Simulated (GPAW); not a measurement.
## Cost against accuracy in the optics of BN

Aim: to see which settings the spectrum of BN depends on, and what each costs. The cell comes from an older database entry, whose edges can differ from later determinations, mostly by under a per cent.

Program: GPAW 26.7.0. Level of theory: DFT, LDA, plane-wave PAW (GPAW data sets), scalar-relativistic, RPA, optical limit. Results are calculated unless marked as measured.

The database entry behind the starting cell has ideal inner coordinates that were not refined, so it need not match the best structure at ambient conditions.

## 1. The starting structure

Symmetry: P6_3mc, No. 186, hexagonal system. The conventional cell has a = 2.536 Å, b = 2.536 Å, c = 4.199 Å, α = 90.00°, β = 90.00°, γ = 120.00°. Nearest to N lie 4 B at 1.56 to 1.57 Å. Nearest to B lie 4 N at 1.56 to 1.57 Å. Farther neighbours and most contacts between anions are not listed.

As a file:

```cif
data_structure
_symmetry_space_group_name_H-M 'P 1'
_symmetry_Int_Tables_number 1
_cell_length_a 2.5360
_cell_length_b 2.5360
_cell_length_c 4.1990
_cell_angle_alpha 90.000
_cell_angle_beta 90.000
_cell_angle_gamma 120.000
_cell_volume 23.39
loop_
_atom_site_label
_atom_site_type_symbol
_atom_site_fract_x
_atom_site_fract_y
_atom_site_fract_z
_atom_site_occupancy
N1 N 0.33333 0.66667 0.87500 1
N2 N 0.66667 0.33333 0.37500 1
B3 B 0.33333 0.66667 0.50000 1
B4 B 0.66667 0.33333 0.00000 1
```

## 2. Bands for the response

At the fixed density, many empty bands are solved on the mesh of the response, since the spectrum sums over them.

This step: DFT, LDA, plane-wave PAW (GPAW data sets), scalar-relativistic, bands at fixed density (GPAW 26.7.0).

Contents of nscf.py:

```python
from ase.dft.bandgap import bandgap
from gpaw import GPAW, FermiDirac

calc = GPAW('gs.gpw').fixed_density(kpts={'size': (15, 15, 7), 'gamma': True}, nbands=34, convergence={'bands': 28},
                                    occupations=FermiDirac(0.001), txt='nscf.txt')
print('gap (eV)', bandgap(calc, output=None)[0])
print('direct gap (eV)', bandgap(calc, direct=True, output=None)[0])
print('top band over the Fermi level (eV)', min(calc.get_eigenvalues(kpt=k)[27] for k in range(len(calc.get_ibz_k_points()))) - calc.get_fermi_level())
calc.write('full.gpw', mode='all')
```

Launch:

```console
$ OMP_NUM_THREADS=1 python nscf.py
```

Numbers of over 12 decimals in the logs are rounded to 6 here.

The program printed:

```text
Diagonalizing LCAO Hamiltonian
Converting LCAO to pw mode
convergence criteria:
- Maximum integral of absolute [eigenst]ate change: 4e-08 eV^2 / valence electron
maximum number of iterations: 150

SCF iterations
|iter     |      energy | eigst |  dens |
|iter:   1||             | +3.02 |       |
|iter:   2||             | +1.47 |       |
|iter:   3||             | -0.08 |       |
[...]
|iter:   8||             | -6.72 |       |
|iter:   9||             | -7.39 |       |
|iter:  10||             | -7.89c|       |
SCF steps: 10
  __  _  _
 | _ |_)|_||  |
 |__||  | ||/\| - 26.7.0

Versions:
  Python: 3.12.14
  ASE:    3.29.0
  Numpy:  2.5.5
  Scipy:  1.18.1
  Libxc:  7.0.0

Input parameters:
  mode=PW(ecut=500.0),
  convergence={'bands': 28},
  gpts=array([14, 14, 24]),
  kpts=MonkhorstPack(size=(15, 15, 7), gamma=True),
  maxiter=150,
  nbands=34,
  occupations=Occupations(name='fermi-dirac', width=0.001, fixmagmom=False),
  parallel={},
  xc=XC(name='LDA')

--- standard output ---
gap (eV) 4.930872
direct gap (eV) 8.189773
top band over the Fermi level (eV) 31.203860
```

Wall time 69 s (1 thread of Arm Neoverse V1, shared host); peak memory 0.21 GiB.

Read-outs, printed or worked out from the files:

```
gap on the k-mesh      : 4.931 eV
direct gap on the mesh : 8.190 eV
```

## 3. Dielectric function, RPA

Transitions between filled and empty bands, summed over the zone, give the optical response, so mesh, band count and broadening shape it.

The induced potential is part of this response.

This step: DFT, LDA, plane-wave PAW (GPAW data sets), scalar-relativistic, RPA, optical limit (GPAW 26.7.0).

Contents of df.py:

```python
from gpaw.response.df import DielectricFunction

df = DielectricFunction('full.gpw', frequencies={'type': 'nonlinear', 'domega0': 0.03, 'omega2': 8},
                        ecut=50,
                        eta=0.15,
                        nbands=28,
                        txt='df.txt')
for direction in ['x', 'z']:
    df.get_dielectric_function(xc='RPA', direction=direction, filename=f'df_{direction}.csv')
```

Launch:

```console
$ OMP_NUM_THREADS=1 python df.py
```

The program printed:

```text
Using integrator: PointIntegrator
NonLinearFrequencyDescriptor(from 0.000 to 64.253 eV, 496 points)
Nonperiodic BCs:  [False False False]
Using integrator: PointIntegrator
NonLinearFrequencyDescriptor(from 0.000 to 64.253 eV, 496 points)
Nonperiodic BCs:  [False False False]

Calculating chi0 body with:
    Ground state adapter containing:
    Number of spins: 1
    Number of kpoints: 1575
    Number of irreducible kpoints: 165
    Number of completely occupied states: 8
    Number of partially occupied states: 8

    Linear response parametrization:
    q_c: [0.0, 0.0, 0.0]
[...]
Calculating chi0 optical extensions with:
    Ground state adapter containing:
    Number of spins: 1
    Number of kpoints: 1575
    Number of irreducible kpoints: 165
    Number of completely occupied states: 8
    Number of partially occupied states: 8

    Linear response parametrization:
    Number of frequency points: 496
    Planewave cutoff: 50.0
    Number of bands: 28
    Number of planewaves: 23
    Broadening (eta): 0.15
Integrating chi0 head and wings.

Symmetries of q_c:
    Direct symmetries (Uq -> q): 6
    Indirect symmetries (TUq -> q): 6
In total 12 allowed symmetries.

165 groups of equivalent kpoints. 89.523810% reduction.

Integral kind: spectral function wings
```

The job ended after 9.1 s (1 thread; peak memory 0.21 GiB).

Read-outs, printed or worked out from the files:

```
electronic dielectric constant ε∞, mean over x, y and z (by symmetry where fewer were run) : 4.579
main peak of Im epsilon, first axis                                                        : 11.48 eV
```

The Im ε has structure finer than the step of the table below, so its rows give means over 0.25 eV, whole bins alone (the curve runs from 0 to 14.0 eV). Peaks (eV: height): E ∥ x 11.479: 12.4; E ∥ z 10.235: 12.4, 10.955: 12.7, 13.599: 9.13.

Values under the direct gap are tails of Lorentzian lines. The Im ε by photon energy; means over each step:

| photon energy (eV) | E ∥ x | E ∥ z |
| --- | --- | --- |
| 0.25 | 0.00166 | 0.00190 |
| 0.50 | 0.00333 | 0.00380 |
| 0.75 | 0.00501 | 0.00573 |
| 1.00 | 0.00673 | 0.00770 |
| 1.25 | 0.00848 | 0.00972 |
| 1.50 | 0.0103 | 0.0118 |
| 1.75 | 0.0121 | 0.0139 |
| 2.00 | 0.0141 | 0.0162 |
| 2.25 | 0.0161 | 0.0186 |
| 2.50 | 0.0182 | 0.0210 |
| 2.75 | 0.0205 | 0.0237 |
| 3.00 | 0.0228 | 0.0265 |
| 3.25 | 0.0254 | 0.0295 |
| 3.50 | 0.0281 | 0.0328 |
| 3.75 | 0.0310 | 0.0364 |
| 4.00 | 0.0342 | 0.0403 |
| 4.25 | 0.0376 | 0.0446 |
| 4.50 | 0.0415 | 0.0494 |
| 4.75 | 0.0457 | 0.0547 |
| 5.00 | 0.0503 | 0.0607 |
| 5.25 | 0.0556 | 0.0677 |
| 5.50 | 0.0615 | 0.0756 |
| 5.75 | 0.0682 | 0.0847 |
| 6.00 | 0.0760 | 0.0955 |
| 6.25 | 0.0850 | 0.109 |
| 6.50 | 0.0956 | 0.124 |
| 6.75 | 0.108 | 0.144 |
| 7.00 | 0.124 | 0.169 |
| 7.25 | 0.143 | 0.202 |
| 7.50 | 0.168 | 0.248 |
| 7.75 | 0.203 | 0.320 |
| 8.00 | 0.257 | 0.450 |
| 8.25 | 0.372 | 0.784 |
| 8.50 | 0.572 | 1.54 |
| 8.75 | 0.851 | 2.63 |
| 9.00 | 1.24 | 3.56 |
| 9.25 | 1.79 | 4.27 |
| 9.50 | 2.52 | 6.21 |
| 9.75 | 4.08 | 8.79 |
| 10.00 | 6.00 | 10.6 |
| 10.25 | 7.98 | 12.0 |
| 10.50 | 11.2 | 10.6 |
| 10.75 | 12.1 | 11.1 |
| 11.00 | 12.2 | 12.2 |
| 11.25 | 12.3 | 10.7 |
| 11.50 | 12.3 | 9.36 |
| 11.75 | 11.0 | 7.58 |
| 12.00 | 9.95 | 6.69 |
| 12.25 | 10.1 | 7.75 |
| 12.50 | 9.18 | 8.05 |
| 12.75 | 7.75 | 7.73 |
| 13.00 | 7.04 | 7.14 |
| 13.25 | 6.89 | 7.72 |
| 13.50 | 7.61 | 8.73 |
| 13.75 | 7.66 | 8.19 |

## 4. Scissors of 0.4 eV

A scissors shift moves all empty bands up rigidly, as a cheap stand-in for the quasiparticle correction.

Edit df.py of step 3 so:

```diff
@@ -6,2 +6,3 @@
                         nbands=28,
+                        eshift=0.4,
                         txt='df.txt')
```

Launch:

```console
$ OMP_NUM_THREADS=1 python df.py
```

The program printed:

```text
Using integrator: PointIntegrator
NonLinearFrequencyDescriptor(from 0.000 to 64.253 eV, 496 points)
Nonperiodic BCs:  [False False False]
Using integrator: PointIntegrator
NonLinearFrequencyDescriptor(from 0.000 to 64.253 eV, 496 points)
Nonperiodic BCs:  [False False False]

Calculating chi0 body with:
    Ground state adapter containing:
    Number of spins: 1
    Number of kpoints: 1575
    Number of irreducible kpoints: 165
    Number of completely occupied states: 8
    Number of partially occupied states: 8

    Linear response parametrization:
    q_c: [0.0, 0.0, 0.0]
[...]
Calculating chi0 optical extensions with:
    Ground state adapter containing:
    Number of spins: 1
    Number of kpoints: 1575
    Number of irreducible kpoints: 165
    Number of completely occupied states: 8
    Number of partially occupied states: 8

    Linear response parametrization:
    Number of frequency points: 496
    Planewave cutoff: 50.0
    Number of bands: 28
    Number of planewaves: 23
    Broadening (eta): 0.15
Integrating chi0 head and wings.

Symmetries of q_c:
    Direct symmetries (Uq -> q): 6
    Indirect symmetries (TUq -> q): 6
In total 12 allowed symmetries.

165 groups of equivalent kpoints. 89.523810% reduction.

Integral kind: spectral function wings
```

It took 9 s on 1 thread; peak memory 0.21 GiB.

Read-outs, printed or worked out from the files:

```
electronic dielectric constant ε∞, mean over x, y and z (by symmetry where fewer were run) : 4.473
main peak of Im epsilon, first axis                                                        : 11.64 eV
```

The runs together, line E ∥ x. Im ε, E ∥ x against photon energy; read off at these points:

| photon energy (eV) | base run | scissors of 0.4 eV |
| --- | --- | --- |
| 0.00 | 0 | 0 |
| 0.50 | 0.00333 | 0.00301 |
| 1.00 | 0.00673 | 0.00609 |
| 1.50 | 0.0103 | 0.00929 |
| 2.00 | 0.0141 | 0.0127 |
| 2.50 | 0.0182 | 0.0164 |
| 3.00 | 0.0228 | 0.0205 |
| 3.50 | 0.0281 | 0.0250 |
| 4.00 | 0.0342 | 0.0303 |
| 4.50 | 0.0414 | 0.0366 |
| 5.00 | 0.0503 | 0.0440 |
| 5.50 | 0.0615 | 0.0532 |
| 6.00 | 0.0759 | 0.0649 |
| 6.50 | 0.0955 | 0.0801 |
| 7.00 | 0.124 | 0.101 |
| 7.50 | 0.168 | 0.131 |
| 8.00 | 0.255 | 0.181 |
| 8.50 | 0.571 | 0.289 |
| 9.00 | 1.23 | 0.655 |
| 9.50 | 2.48 | 1.42 |
| 10.00 | 5.97 | 2.94 |
| 10.50 | 11.5 | 6.77 |
| 11.00 | 12.2 | 12.1 |
| 11.50 | 12.3 | 12.2 |
| 11.63 | 12.0 | 12.4 |
| 12.00 | 9.84 | 12.1 |
| 12.50 | 9.25 | 10.0 |
| 13.00 | 7.02 | 8.62 |
| 13.50 | 7.70 | 6.88 |
| 13.60 | 7.98 | 6.84 |

ε∞ goes from 4.58 to 4.47 and the main peak goes from 11.5 to 11.6 eV, at about the same cost with the bands' step included (this step alone took 9 s, against 9.1 s).

## 5. Scissors of 0.8 eV

The gap is opened by hand; the transitions move up and the static response falls.

Edit df.py of step 4 so:

```diff
@@ -6,3 +6,3 @@
                         nbands=28,
-                        eshift=0.4,
+                        eshift=0.8,
                         txt='df.txt')
```

Launch:

```console
$ OMP_NUM_THREADS=1 python df.py
```

The program printed:

```text
Using integrator: PointIntegrator
NonLinearFrequencyDescriptor(from 0.000 to 64.253 eV, 496 points)
Nonperiodic BCs:  [False False False]
Using integrator: PointIntegrator
NonLinearFrequencyDescriptor(from 0.000 to 64.253 eV, 496 points)
Nonperiodic BCs:  [False False False]

Calculating chi0 body with:
    Ground state adapter containing:
    Number of spins: 1
    Number of kpoints: 1575
    Number of irreducible kpoints: 165
    Number of completely occupied states: 8
    Number of partially occupied states: 8

    Linear response parametrization:
    q_c: [0.0, 0.0, 0.0]
[...]
Calculating chi0 optical extensions with:
    Ground state adapter containing:
    Number of spins: 1
    Number of kpoints: 1575
    Number of irreducible kpoints: 165
    Number of completely occupied states: 8
    Number of partially occupied states: 8

    Linear response parametrization:
    Number of frequency points: 496
    Planewave cutoff: 50.0
    Number of bands: 28
    Number of planewaves: 23
    Broadening (eta): 0.15
Integrating chi0 head and wings.

Symmetries of q_c:
    Direct symmetries (Uq -> q): 6
    Indirect symmetries (TUq -> q): 6
In total 12 allowed symmetries.

165 groups of equivalent kpoints. 89.523810% reduction.

Integral kind: spectral function wings
```

Wall time 9 s (1 thread); peak memory 0.21 GiB.

Read-outs, printed or worked out from the files:

| Item | Value |
| --- | --- |
| electronic dielectric constant ε∞, mean over x, y and z (by symmetry where fewer were run) | 4.372 |
| main peak of Im epsilon, first axis | 12.04 eV |

The runs together, line E ∥ x. Im ε, E ∥ x against photon energy; read off at these points:

| photon energy (eV) | base run | scissors of 0.8 eV |
| --- | --- | --- |
| 0.00 | 0 | 0 |
| 0.50 | 0.00333 | 0.00274 |
| 1.00 | 0.00673 | 0.00553 |
| 1.50 | 0.0103 | 0.00842 |
| 2.00 | 0.0141 | 0.0115 |
| 2.50 | 0.0182 | 0.0148 |
| 3.00 | 0.0228 | 0.0184 |
| 3.50 | 0.0281 | 0.0225 |
| 4.00 | 0.0342 | 0.0271 |
| 4.50 | 0.0414 | 0.0325 |
| 5.00 | 0.0503 | 0.0388 |
| 5.50 | 0.0615 | 0.0465 |
| 6.00 | 0.0759 | 0.0561 |
| 6.50 | 0.0955 | 0.0683 |
| 7.00 | 0.124 | 0.0844 |
| 7.50 | 0.168 | 0.107 |
| 8.00 | 0.255 | 0.140 |
| 8.50 | 0.571 | 0.195 |
| 9.00 | 1.23 | 0.336 |
| 9.50 | 2.48 | 0.775 |
| 10.00 | 5.97 | 1.66 |
| 10.50 | 11.5 | 3.66 |
| 11.00 | 12.2 | 7.53 |
| 11.50 | 12.3 | 12.1 |
| 12.00 | 9.84 | 12.3 |
| 12.50 | 9.25 | 11.4 |
| 13.00 | 7.02 | 10.3 |
| 13.50 | 7.70 | 7.93 |
| 13.60 | 7.98 | 7.48 |

ε∞ goes from 4.58 to 4.37 and the main peak goes from 11.5 to 12.0 eV, at about the same cost with the bands' step included (this step alone took 9 s, against 9.1 s).

## 6. Scissors of 1.2 eV

Edit df.py of step 5 so:

```diff
@@ -6,3 +6,3 @@
                         nbands=28,
-                        eshift=0.8,
+                        eshift=1.2,
                         txt='df.txt')
```

Launch:

```console
$ OMP_NUM_THREADS=1 python df.py
```

The program printed:

```text
Using integrator: PointIntegrator
NonLinearFrequencyDescriptor(from 0.000 to 64.253 eV, 496 points)
Nonperiodic BCs:  [False False False]
Using integrator: PointIntegrator
NonLinearFrequencyDescriptor(from 0.000 to 64.253 eV, 496 points)
Nonperiodic BCs:  [False False False]

Calculating chi0 body with:
    Ground state adapter containing:
    Number of spins: 1
    Number of kpoints: 1575
    Number of irreducible kpoints: 165
    Number of completely occupied states: 8
    Number of partially occupied states: 8

    Linear response parametrization:
    q_c: [0.0, 0.0, 0.0]
[...]
Calculating chi0 optical extensions with:
    Ground state adapter containing:
    Number of spins: 1
    Number of kpoints: 1575
    Number of irreducible kpoints: 165
    Number of completely occupied states: 8
    Number of partially occupied states: 8

    Linear response parametrization:
    Number of frequency points: 496
    Planewave cutoff: 50.0
    Number of bands: 28
    Number of planewaves: 23
    Broadening (eta): 0.15
Integrating chi0 head and wings.

Symmetries of q_c:
    Direct symmetries (Uq -> q): 6
    Indirect symmetries (TUq -> q): 6
In total 12 allowed symmetries.

165 groups of equivalent kpoints. 89.523810% reduction.

Integral kind: spectral function wings
```

Elapsed: 9 s, on 1 thread; peak memory 0.21 GiB.

This step gave:

```
electronic dielectric constant ε∞, mean over x, y and z (by symmetry where fewer were run) : 4.278
main peak of Im epsilon, first axis                                                        : 12.44 eV
```

The runs together, line E ∥ x. Im ε, E ∥ x against photon energy; read off at these points:

| photon energy (eV) | base run | scissors of 1.2 eV |
| --- | --- | --- |
| 0.00 | 0 | 0 |
| 0.50 | 0.00333 | 0.00249 |
| 1.00 | 0.00673 | 0.00503 |
| 1.50 | 0.0103 | 0.00766 |
| 2.00 | 0.0141 | 0.0104 |
| 2.50 | 0.0182 | 0.0134 |
| 3.00 | 0.0228 | 0.0167 |
| 3.50 | 0.0281 | 0.0203 |
| 4.00 | 0.0342 | 0.0243 |
| 4.50 | 0.0414 | 0.0290 |
| 5.00 | 0.0503 | 0.0345 |
| 5.50 | 0.0615 | 0.0410 |
| 6.00 | 0.0759 | 0.0490 |
| 6.50 | 0.0955 | 0.0589 |
| 7.00 | 0.124 | 0.0718 |
| 7.50 | 0.168 | 0.0889 |
| 8.00 | 0.255 | 0.113 |
| 8.50 | 0.571 | 0.149 |
| 9.00 | 1.23 | 0.212 |
| 9.50 | 2.48 | 0.404 |
| 10.00 | 5.97 | 0.925 |
| 10.50 | 11.5 | 1.92 |
| 11.00 | 12.2 | 4.48 |
| 11.50 | 12.3 | 8.40 |
| 12.00 | 9.84 | 12.1 |
| 12.42 | 9.60 | 12.4 |
| 12.50 | 9.25 | 12.3 |
| 13.00 | 7.02 | 10.5 |
| 13.50 | 7.70 | 10.0 |
| 13.60 | 7.98 | 9.66 |

ε∞ goes from 4.58 to 4.28 and the main peak goes from 11.5 to 12.4 eV, at about the same cost with the bands' step included (this step alone took 9 s, against 9.1 s).

## 7. Scissors of 1.6 eV

Edit df.py of step 6 so:

```diff
@@ -6,3 +6,3 @@
                         nbands=28,
-                        eshift=1.2,
+                        eshift=1.6,
                         txt='df.txt')
```

Launch:

```console
$ OMP_NUM_THREADS=1 python df.py
```

The program printed:

```text
Using integrator: PointIntegrator
NonLinearFrequencyDescriptor(from 0.000 to 64.253 eV, 496 points)
Nonperiodic BCs:  [False False False]
Using integrator: PointIntegrator
NonLinearFrequencyDescriptor(from 0.000 to 64.253 eV, 496 points)
Nonperiodic BCs:  [False False False]

Calculating chi0 body with:
    Ground state adapter containing:
    Number of spins: 1
    Number of kpoints: 1575
    Number of irreducible kpoints: 165
    Number of completely occupied states: 8
    Number of partially occupied states: 8

    Linear response parametrization:
    q_c: [0.0, 0.0, 0.0]
[...]
Calculating chi0 optical extensions with:
    Ground state adapter containing:
    Number of spins: 1
    Number of kpoints: 1575
    Number of irreducible kpoints: 165
    Number of completely occupied states: 8
    Number of partially occupied states: 8

    Linear response parametrization:
    Number of frequency points: 496
    Planewave cutoff: 50.0
    Number of bands: 28
    Number of planewaves: 23
    Broadening (eta): 0.15
Integrating chi0 head and wings.

Symmetries of q_c:
    Direct symmetries (Uq -> q): 6
    Indirect symmetries (TUq -> q): 6
In total 12 allowed symmetries.

165 groups of equivalent kpoints. 89.523810% reduction.

Integral kind: spectral function wings
```

Run time: 9 s. Hardware: 1 thread; peak memory 0.21 GiB.

Read-outs, printed or worked out from the files:

| Property | Result |
| --- | --- |
| electronic dielectric constant ε∞, mean over x, y and z (by symmetry where fewer were run) | 4.189 |
| main peak of Im epsilon, first axis | 12.84 eV |

(Part 1 of 2 ends here.)

[Machine, clock and banner lines and Python warnings are left out of the logs.]

[Logs are printed without paths, hosts, clocks, repeated set-up lines and the standing remarks that a program may print on its own settings, such as how far it seeks lower states.]

[Hosts, paths, dates, database ids (printed as entryN), source tags and the programs' standing remarks are cut or masked in the printed files.]
